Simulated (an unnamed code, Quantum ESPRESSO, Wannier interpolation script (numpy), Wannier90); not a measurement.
# Berry curvature and Hall response of Fe4N, part 2 of 2

Wanted: a Wannier model of Fe4N with spin–orbit coupling, checked against the run, and its Hall response.

Quantum ESPRESSO and Wannier90; PBE, plane waves, spinors with spin–orbit coupling; Wannier interpolation.

So far. Step 2 (SCF on spinors): The run ends ferromagnetic, in the typed pattern.

### Step 8. Berry-phase sums

The Berry curvature peaks sharply where spin–orbit coupling splits states near the Fermi energy, so the sum is repeated on finer meshes, and a temperature smooths the occupation step.

A script takes Wannier90's subspace and gauge as they are, with no iterations of its own, and reads the exact spin matrices. Pairs of states closer than 0.02 eV are damped in the spin and orbital sums (the key broadening serves the optics alone). Meshes are rounded to multiples of the Wannier mesh, and the results are averaged over the point group, which imposes its zeros and equalities. The key l_leaves_out drops the listed p shells from the orbital operator. Vectors are given as (σ_yz, σ_zx, σ_xy). The axis is that of the majority spin, which the programs print as a positive magnetization (up less down electrons); the magnetic moment of electrons points against their spin, so papers that count along it give the other sign.

The input, berry.in:

```
seed = w
model = wannier90
reduce_mesh = true
fermi_energy = 19.10597
temperature = 300
threads = 8
electrons = 37
moments = -0.000 -0.000 1.967  -0.000 0.000 1.967  0.000 -0.000 1.967  0.000 0.000 2.667  0.000 0.000 0.034
meshes = 28 28 28  56 56 56  84 84 84
outer_window = 0.5 71.98
frozen_window = 0.5 22.11
l_leaves_out = 2 5 8 11  # p shells of the metals
broadening = 0.1
plane = -0.0 -0.5 -0.5  0 1 0  0 0 1
plane_points = 61
node_window = 0.2
node_mesh = 10
```

Command:

```console
python berry.py berry.in
```

Run time: 5.7 min. Hardware: 8 threads of Arm Neoverse V1, shared host; peak memory 1.1 GiB.

The model follows the run's bands within 1.5 eV of the Fermi energy to 7 meV r.m.s. and 92 meV at worst, inside the 50 and 400 meV that were set as limits.

On the meshes from coarse to fine the Hall conductivity along the spin axis at 300 K reads -1171, -1210 and -1238 S/cm. The last step changes it by about 2 %, in the same direction as the step before and not much less, so it is still drifting.

On the meshes from coarse to fine the spin Hall component z:xy at 300 K reads -4, -2 and -8 (hbar/e) S/cm. The value is small, and the last step changes it by about 5.

T = 300 K, mesh [84, 84, 84]. Table of anomalous Hall conductivity, xy by shift of the Fermi energy, zero at the neutral filling:

```
shift of the Fermi energy (eV)  anomalous Hall conductivity, xy (S/cm)
                         -1.50                                    -373
                         -1.40                                   -1090
                         -1.35                                   -1044
                         -1.25                                   -32.1
                         -1.20                                     174
                         -1.10                                    42.9
                         -1.00                                    -195
                         -0.95                                    -454
                         -0.85                                    -585
                         -0.75                                    -629
                         -0.70                                    -833
                         -0.60                                    -527
                         -0.55                                    -367
                         -0.45                                    -254
                         -0.35                                    -236
                         -0.30                                    -230
                         -0.20                                   -1041
                         -0.10                                   -1507
                         -0.05                                   -1387
                          0.00                                   -1238
                          0.05                                   -1080
                          0.10                                    -923
                          0.20                                    -727
                          0.30                                    -678
                          0.35                                    -584
                          0.45                                    -569
                          0.55                                    -684
                          0.60                                    -676
                          0.70                                    -463
                          0.75                                    -447
                          0.85                                    -712
                          0.95                                    -569
                          1.00                                    -448
                          1.10                                    -243
                          1.20                                    -167
                          1.25                                    -453
                          1.35                                    -944
                          1.40                                    -875
                          1.50                                    -164
```

T = 300 K, mesh [84, 84, 84]. Spin Hall conductivity, z:xy against shift of the Fermi energy, zero at the neutral filling:

```
shift of the Fermi energy (eV)  spin Hall conductivity, z:xy ((hbar/e) S/cm)
                         -1.50                                          -252
                         -1.40                                          -382
                         -1.35                                          -344
                         -1.25                                         -72.4
                         -1.20                                          28.4
                         -1.10                                           129
                         -1.00                                           265
                         -0.95                                           414
                         -0.85                                           288
                         -0.75                                          15.6
                         -0.70                                         -33.2
                         -0.60                                          -113
                         -0.55                                          -102
                         -0.45                                         -35.9
                         -0.35                                          11.8
                         -0.30                                         -36.5
                         -0.20                                         -96.4
                         -0.10                                          -146
                         -0.05                                         -51.8
                          0.00                                          -7.7
                          0.05                                         -75.9
                          0.10                                          -130
                          0.20                                          -163
                          0.30                                          -227
                          0.35                                          -187
                          0.45                                         -55.2
                          0.55                                         -82.6
                          0.60                                          -111
                          0.70                                          -130
                          0.75                                          -132
                          0.85                                          -244
                          0.95                                          -160
                          1.00                                         -73.4
                          1.10                                         -18.9
                          1.20                                         -12.3
                          1.25                                           -75
                          1.35                                          -158
                          1.40                                         -75.6
                          1.50                                           171
```

The orbital current is built from atom-centred L of d and f shells and p of p-block atoms; its size, and at times its sign, hang on that choice and on the model.

T = 300 K, mesh [84, 84, 84]. The orbital Hall conductivity, z:xy by shift of the Fermi energy, zero at the neutral filling:

```
shift of the Fermi energy (eV)  orbital Hall conductivity, z:xy ((hbar/e) S/cm)
                         -1.50                                             3152
                         -1.40                                             3000
                         -1.35                                             2960
                         -1.25                                             2804
                         -1.20                                             2920
                         -1.10                                             2933
                         -1.00                                             2773
                         -0.95                                             2586
                         -0.85                                             2453
                         -0.75                                             2715
                         -0.70                                             2711
                         -0.60                                             2570
                         -0.55                                             2537
                         -0.45                                             2453
                         -0.35                                             2334
                         -0.30                                             2287
                         -0.20                                             2203
                         -0.10                                             2125
                         -0.05                                             2092
                          0.00                                             2056
                          0.05                                             1999
                          0.10                                             1916
                          0.20                                             1850
                          0.30                                             1838
                          0.35                                             1810
                          0.45                                             1732
                          0.55                                             1712
                          0.60                                             1703
                          0.70                                             1648
                          0.75                                             1616
                          0.85                                             1608
                          0.95                                             1662
                          1.00                                             1710
                          1.10                                             1606
                          1.20                                             1426
                          1.25                                             1349
                          1.35                                             1326
                          1.40                                             1442
                          1.50                                             1627
```

Sign(Ω) log10(1 + |Ω|/Å²), Ω along z of the filled states over k along [0.0, 1.0, 0.0] and k along [0.0, 0.0, 1.0].

Ten even steps from '0' (-1.74) to '9' (2.36), each cell a mean:
```
456788444445576675544444787654
236796444455676676544444697532
111594554555688886554455494111
100155565432211112233565551001
444444565322344443323465444444
444441354345444445543453134444
444454544554444444455555454444
444555545444444444445555555444
445554455444444444444554565444
334653654444444444444456456333
334724654444444444444446426333
334735654444444444444456426333
345754654444444444444455356333
445655455444444444444554565444
444555555444444444445555555444
444454555544444444455555454444
444431354345444445544453144444
444444564322344443323565444444
000045565432211112234565551000
111595554455688886554455495111
236797444455676676544444697532
456788444445576675544444787654
```
Columns: k along [0.0, 1.0, 0.0] from -0.5 to 0.5; rows upwards: k along [0.0, 0.0, 1.0] from -0.5 to 0.5.

Touching points found near the Fermi energy:

```
     k1        k2        k3  lower band of the model  E - EF (eV)  Chern number (0: line or unresolved)
  0.042    -0.036   -0.0372                       38        0.178                                     0
 0.2218    0.2258    0.2227                       36        0.068                                     0
-0.2835     0.237   -0.0871                       38        0.029                                     0
-0.2001     0.403   -0.4995                       37       -0.114                                     0
-0.2949   -0.3246   4.00e-4                       37       -0.021                                     0
 0.0859    0.0527    0.2163                       38        0.168                                     0
 0.2333   -0.2899   -0.0862                       38        0.031                                     0
-0.3331   -0.2933   8.00e-4                       37       -0.024                                     0
-0.2665   -0.3124    0.0023                       38        0.002                                     0
 0.0682    0.1618    0.1395                       38        0.182                                     0
-0.1653   -0.4381   -0.1089                       37        0.153                                     0
 -0.463   -0.1568   -0.1182                       37        0.178                                     0
-0.3781   -0.1985   -0.0046                       38        0.071                                     0
 0.2367      0.28    -0.091                       38         0.03                                     0
 0.1698   -0.0054    0.1527                       38        0.165                                     0
 0.2849    0.2409   -0.0864                       38        0.028                                     0
 0.3166    0.3178   -0.0464                       36       -0.034                                     0
-0.2861    0.4079     -0.28                       38        0.025                                     0
-0.1503   -0.2725   -0.1991                       37        0.054                                     0
-0.3171     0.317    0.0467                       36       -0.032                                     0
 0.3074  -4.00e-4    0.3861                       36       -0.086                                     0
 0.1803   -0.2064   -0.1746                       37        0.059                                     0
3.00e-4    0.3074    0.3877                       36       -0.084                                     0
-0.1852    0.1997   -0.1791                       37        0.062                                     0
 0.0109    0.0135   -0.2412                       38        0.179                                     0
 0.4055   -0.2831   -0.2787                       38        0.033                                     1
 0.3348   -0.2912  -7.00e-4                       37       -0.024                                     0
 0.2102   -0.1577   -0.2719                       37        0.067                                     0
-0.3229   -0.3249   -0.3116                       37       -0.023                                     0
-0.4919   1.00e-4   -0.2778                       37       -0.079                                     0
-0.2899    0.3483         0                       37       -0.027                                     0
 0.3173    0.3185    0.0461                       36       -0.034                                     0
 0.0185   -0.1643    0.1546                       38        0.167                                     0
-0.2936   -0.1421   -0.1845                       37        0.059                                     0
 0.0231   -0.4991   -0.4982                       36       -0.004                                     0
-0.1673    -0.037    0.1481                       38        0.169                                     0
3.00e-4     0.309    0.3846                       36       -0.084                                     0
 0.3063         0     -0.39                       36       -0.087                                     0
 0.2895    0.4008   -0.0012                       37       -0.058                                     0
 -0.254    -0.105    -0.253                       38        0.036                                     0
```

### Step 9. Spin Hall conductivity by postw90

postw90 gives one component by its own formula, as a check of size and sign.

The input, w.win:

```
(the same file with)
berry = true
berry_task = shc
shc_method = qiao
berry_kmesh = 16 16 16
shc_alpha = 1
shc_beta = 2
shc_gamma = 3
kubo_adpt_smr = false
kubo_smr_fixed_en_width = 0.05
fermi_energy_min = 18.1060
fermi_energy_max = 20.1060
fermi_energy_step = 0.1
```

Command:

```console
OMP_NUM_THREADS=1 mpirun -n 8 postw90.x w > shc.out
```

T = 0 K, mesh [16, 16, 16]. The spin Hall conductivity, z:xy by shift of the Fermi energy, zero at the Fermi energy typed for the model:

```
shift of the Fermi energy (eV)  spin Hall conductivity, z:xy ((hbar/e) S/cm)
                        -1.000                                            37
                        -0.900                                           418
                        -0.800                                           0.8
                        -0.700                                          -106
                        -0.600                                          -139
                        -0.500                                          37.9
                        -0.400                                         -54.1
                        -0.300                                          -137
                        -0.200                                         -88.4
                        -0.100                                          -341
                         0.000                                          -125
                         0.100                                          -410
                         0.200                                          -131
                         0.300                                          -174
                         0.400                                          -195
                         0.500                                          -216
                         0.600                                          -130
                         0.700                                          -201
                         0.800                                          -108
                         0.900                                          -213
                         1.000                                         -43.2
```

The scan is centred on the Fermi energy typed for the model. At zero temperature and on this coarse mesh it is a rough check: at zero shift it gives -125, and the dense sum at 300 K gave -7.7 for this component. The two also damp close pairs of states differently (0.05 and 0.02 eV), which matters where spin–orbit splittings are that small.

### Step 10. By hand

The volume an atom is 9.92 Å³, and its cube root, d = 2.15 Å, serves as a length scale. One conductance quantum over that length gives (e²/h)/d = 3.874×10⁻⁵ S / 2.15×10⁻⁸ cm = 1802 S/cm. The computed -1238 S/cm is -0.69 of that. For a sample with a resistivity of 50 μΩ cm (σ = 2×10⁴ S/cm, a value assumed for the example) the Hall angle would be -1238/20000 = -6.2 %.

### Step 11. Results

- state: ferromagnetic
- anomalous Hall conductivity at 300 K (yz, zx, xy): 0, 0, -1238 S/cm
- anomalous Nernst conductivity at 300 K: 0, 0, -2.2 A/(m K), in doubt
- spin Hall conductivity z:xy (spin:current,field) at 300 K: -8 (hbar/e) S/cm
- Wannier functions: 80, miss along the path 7 meV r.m.s. near the Fermi energy

What this shows: At 300 K the intrinsic Hall conductivity along the spin axis is -1238 S/cm. The spin Hall conductivity z:xy is -8 (hbar/e) S/cm (in doubt, see below). In doubt: the Nernst value (not converged in the mesh) and the spin Hall value (on the coarsest mesh the averaging over the point group removed a part that isn't small against it). A shift of the Fermi energy by ±0.1 eV moves the largest component between -1507 and -923 S/cm. The curvature is concentrated in small spots (up to 3667 Å² on the map), which is why the sums need dense meshes. The search found 1 touching points with a Chern number within 0.2 eV of the Fermi energy; their charges sum to +1, so the list is not whole. In the results only the spin Hall component with the spin along the moments is given; where spin–orbit splittings are small, it also hangs on the damping of close pairs (0.02 eV here). Only the intrinsic part is computed; wherever there are carriers, scattering adds side-jump and skew parts of either sign. The typed magnetic state was kept; it was not shown to be the lowest, and a real sample may order otherwise. The cell comes from a database of computed structures and need not be a phase that has been made.

[Logs and program files are shortened in this print: banners, set-up blocks, solver, clock and traceback lines can be left out without a mark of their own.]

[Logs are printed without paths, hosts, clocks, repeated set-up lines and the standing remarks that a program may print on its own settings, such as how far it seeks lower states.]

[Hosts, paths, dates, database ids (printed as entryN), source tags and the programs' standing remarks are cut or masked in the printed files.]

[Where a cell is said to come from a database of computed structures, the database is the Materials Project.]

[Lattice constants of own cells that a recipe calls measured were typed without a cited source.]

[This study's Quantum ESPRESSO runs used version 7.5.]
